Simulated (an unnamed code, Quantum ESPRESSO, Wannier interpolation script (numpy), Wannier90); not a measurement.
# CaCd: Hall conductivities by two programs, part 2 of 2

The same cell of CaCd goes through two programs. Which numbers are robust?

unnamed code, and Quantum ESPRESSO with Wannier90; PBE, plane waves, spinors with spin–orbit coupling; Wannier interpolation.

So far. Step 4 (Berry-phase sums): On the meshes from coarse to fine the spin Hall component z:xy at 100 K reads 111, 124 and 117 (hbar/e) S/cm. The last step changes it by about 6 %. Step 5 (Self-consistent run, Quantum ESPRESSO): The run, held to time reversal, converged; its Fermi energy lies at 9.58 eV on this program's zero.

### Step 9. Berry-phase sums

Level of this step: Wannier interpolation of PBE plane-wave DFT on spinors with spin-orbit coupling, PseudoDojo norm-conserving fully relativistic potentials; rigid bands, intrinsic parts (Wannier interpolation script (numpy)).

The same sums are made on Wannier90's model.

A script takes Wannier90's subspace and gauge as they are, with no iterations of its own, and reads the exact spin matrices. Pairs of states closer than 0.02 eV are damped in the spin and orbital sums (the key broadening serves the optics alone). Meshes are rounded to multiples of the Wannier mesh, and the results are averaged over the point group, which imposes its zeros and equalities. 

Contents of berry.in:

```
seed = w
model = wannier90
reduce_mesh = true
fermi_energy = 9.58128
temperature = 100
threads = 2
electrons = 14
meshes = 24 24 24  56 56 56  84 84 84
outer_window = 0.43 37.52
frozen_window = 0.43 12.58
broadening = 0.05
```

Launch:

```console
$ python berry.py berry.in
```

Output:

```text
Wannier interpolation of Berry-phase quantities

 bands 74, functions 36, k-points 64 (4 4 4), neighbours 6
 states in the outer window: 64 to 72; frozen: 16 to 22
 subspace: Omega_I = 35.1294 A^2 [...]; least singular value of the projections 1.41e-01; [...]; share on the trial orbitals 0.9689
 total spread 44.0809 A^2
   n      centre (A)                     spread (A^2)
   1   -0.9610   -0.0004    0.0002     1.5266
   2    0.9607   -0.0010   -0.0002     1.5255
   3   -0.0002   -0.0002   -0.9609     1.5269
   4    0.0002    0.0000    0.9611     1.5268
   5    0.9611    0.0004   -0.0003     1.5262
   6   -0.9612    0.0007   -0.0001     1.5273
[...]
sums are averaged over 96 operations of the point group (48 with time reversal)
 Fermi level of the model for 14 electrons at 100 K: 9.5567 eV (-25 meV from the typed one)
 model ready after 6 s

 anomalous Hall conductivity at the Fermi level (S/cm)
   mesh            T = 0: yz          zx          xy    |  T: yz          zx          xy       seconds   points summed
   24   24   24          0.0         0.0         0.0  |         0.0         0.0         0.0      17.2     13824
   56   56   56          0.0         0.0         0.0  |         0.0         0.0         0.0       9.6      7680
   84   84   84          0.0         0.0         0.0  |         0.0         0.0         0.0      23.2     18304
 mesh 24 24 24: spin Hall z:xy x:yz y:zx     110.6     110.6     110.6; orbital     967.6     967.6     967.6; Nernst   0.000   0.000   0.000
 mesh 56 56 56: spin Hall z:xy x:yz y:zx     118.4     118.4     118.4; orbital     977.5     977.5     977.5; Nernst   0.000   0.000   0.000
 mesh 84 84 84: spin Hall z:xy x:yz y:zx     111.1     111.1     111.1; orbital     963.8     963.8     963.8; Nernst   0.000   0.000   0.000
 largest part removed by the averaging on the shifted mesh 24 24 24 (noise of model and mesh): ahc 1, shc 14, ohc 118

 at the Fermi level, T = 100 K: states below 14.002, density of states 1.325 /eV a cell
[...]
plasma energies xx yy zz (eV):    6.002    6.002    6.002
[...]
spin Hall conductivity ((hbar/e) S/cm); rows current, columns field
   x         0.0        0.0        0.0
             0.0        0.0      111.1
             0.0     -111.1        0.0
   y         0.0        0.0     -111.1
             0.0        0.0        0.0
           111.1        0.0        0.0
   z         0.0      111.1        0.0
          -111.1        0.0        0.0
             0.0        0.0        0.0
 orbital (atom-centred) Hall conductivity ((hbar/e) S/cm); rows current, columns field
   x         0.0        0.0        0.0
             0.0        0.0      963.8
             0.0     -963.8        0.0
   y         0.0        0.0     -963.8
             0.0        0.0        0.0
           963.8        0.0        0.0
   z         0.0      963.8        0.0
          -963.8        0.0        0.0
             0.0        0.0        0.0
[...]
done after 57 s
```

Run time: 57 s. Hardware: 2 threads of Arm Neoverse V2, shared host; peak memory 0.35 GiB; 1.8 min of CPU time.

Counting electrons on the dense mesh moves the Fermi energy by -25 meV from the typed one; the mesh and smearing of the self-consistent run and the miss of the model all enter. All sums of the script use the moved value.

The model follows the run's bands within 1.5 eV of the Fermi energy to 16 meV r.m.s. and 57 meV at worst, inside the 50 and 400 meV that were set as limits.

On the meshes from coarse to fine the spin Hall component z:xy at 100 K reads 111, 118 and 111 (hbar/e) S/cm. The last step changes it by about 7 %.

### Step 10. The two chains compared

Potentials: PAW in the unnamed code, norm-conserving in Quantum ESPRESSO. Cutoffs 420 and 1183.7 eV, self-consistent meshes 6×6×6 and 6×6×6, smearing 0.05 and 0.05 eV.

```
                                              quantity  unnamed  Quantum ESPRESSO
                spin Hall conductivity ((hbar/e) S/cm)      117               111
miss along the path near the Fermi energy, r.m.s. (eV)  0.02643            0.0157
```

The runs together, line z:xy. Spin Hall conductivity, z:xy against shift of the Fermi energy, zero at the neutral filling; values in (hbar/e) S/cm:

```
shift of the Fermi energy (eV)  unnamed  Quantum ESPRESSO
                         -1.50    11.2              10.5
                         -1.35    12.6              12.9
                         -1.20    14.7              15.6
                         -1.05    17.9              18.1
                         -0.95    21.7              21.5
                         -0.80    31.9              29.1
                         -0.65    44.4              39.2
                         -0.50     0.9              -4.6
                         -0.35    -212              -230
                         -0.20      78              63.5
                         -0.05     115               102
                          0.00     117               111
                          0.05     118               113
                          0.20     117               127
                          0.35     112               138
                          0.50     100               140
                          0.65    79.1               121
                          0.80    44.1              43.7
                          0.95      -8             -15.9
                          1.05   -25.7             -38.3
                          1.20   -45.8             -53.9
                          1.35   -58.7             -51.7
                          1.50   -49.1             -30.9
```

### Step 11. A check by hand

The volume an atom is 27.64 Å³, and its cube root, d = 3.02 Å, serves as a length scale. One conductance quantum over that length gives (e²/h)/d = 3.874×10⁻⁵ S / 3.02×10⁻⁸ cm = 1283 S/cm. The computed 111 (ħ/e) × S/cm is 0.09 of that. For a sample with a resistivity of 50 μΩ cm (σ = 2×10⁴ S/cm, a value assumed for the example) the spin Hall angle, θ = (2e/ħ) σ_s/σ, would be 2 × 111/20000 = 1.1 %; authors who leave out the factor 2 quote half of that.

### Step 12. Results

| Property | Result |
| --- | --- |
| spin Hall conductivity, the unnamed code | 117 (hbar/e) S/cm |
| spin Hall conductivity, Quantum ESPRESSO | 111 (hbar/e) S/cm |

**Reading.** The spin Hall conductivities, 117 and 111, differ by 5.1 % of the larger, which lies inside the last mesh step of the sums (7.3), so no difference between the programs is shown. Over the scan the two curves (z:xy) lie furthest apart at a shift of 0.60 eV (92.7 against 144), which is 22 % of the larger curve's peak. Both models are summed by one script on like meshes, so this tests the states and the Wannier functions, not the sum. The spin operators differ too: projected for the unnamed code, exact for Quantum ESPRESSO. postw90, at 0 K, on coarse meshes and at the typed Fermi energy (+25 meV from the one used above), gives a spin Hall component z:xy of 232 on 12×12×12; sums at 0 K on such meshes scatter, so these are rough checks. The orbital Hall values in the logs, 958 and 964, use the same shells but different trial orbitals. Only the intrinsic part is computed; wherever there are carriers, scattering adds side-jump and skew parts of either sign. The cell comes from a database of computed structures and need not be a phase that has been made.

[Logs and program files are shortened in this print: banners, set-up blocks, solver, clock and traceback lines can be left out without a mark of their own.]

[Logs are printed without paths, hosts, clocks, repeated set-up lines and the standing remarks that a program may print on its own settings, such as how far it seeks lower states.]

[Hosts, paths, dates, database ids (printed as entryN), source tags and the programs' standing remarks are cut or masked in the printed files.]

[Where a cell is said to come from a database of computed structures, the database is the Materials Project.]

[Lattice constants of own cells that a recipe calls measured were typed without a cited source.]

[This study's Quantum ESPRESSO runs used version 7.5.]
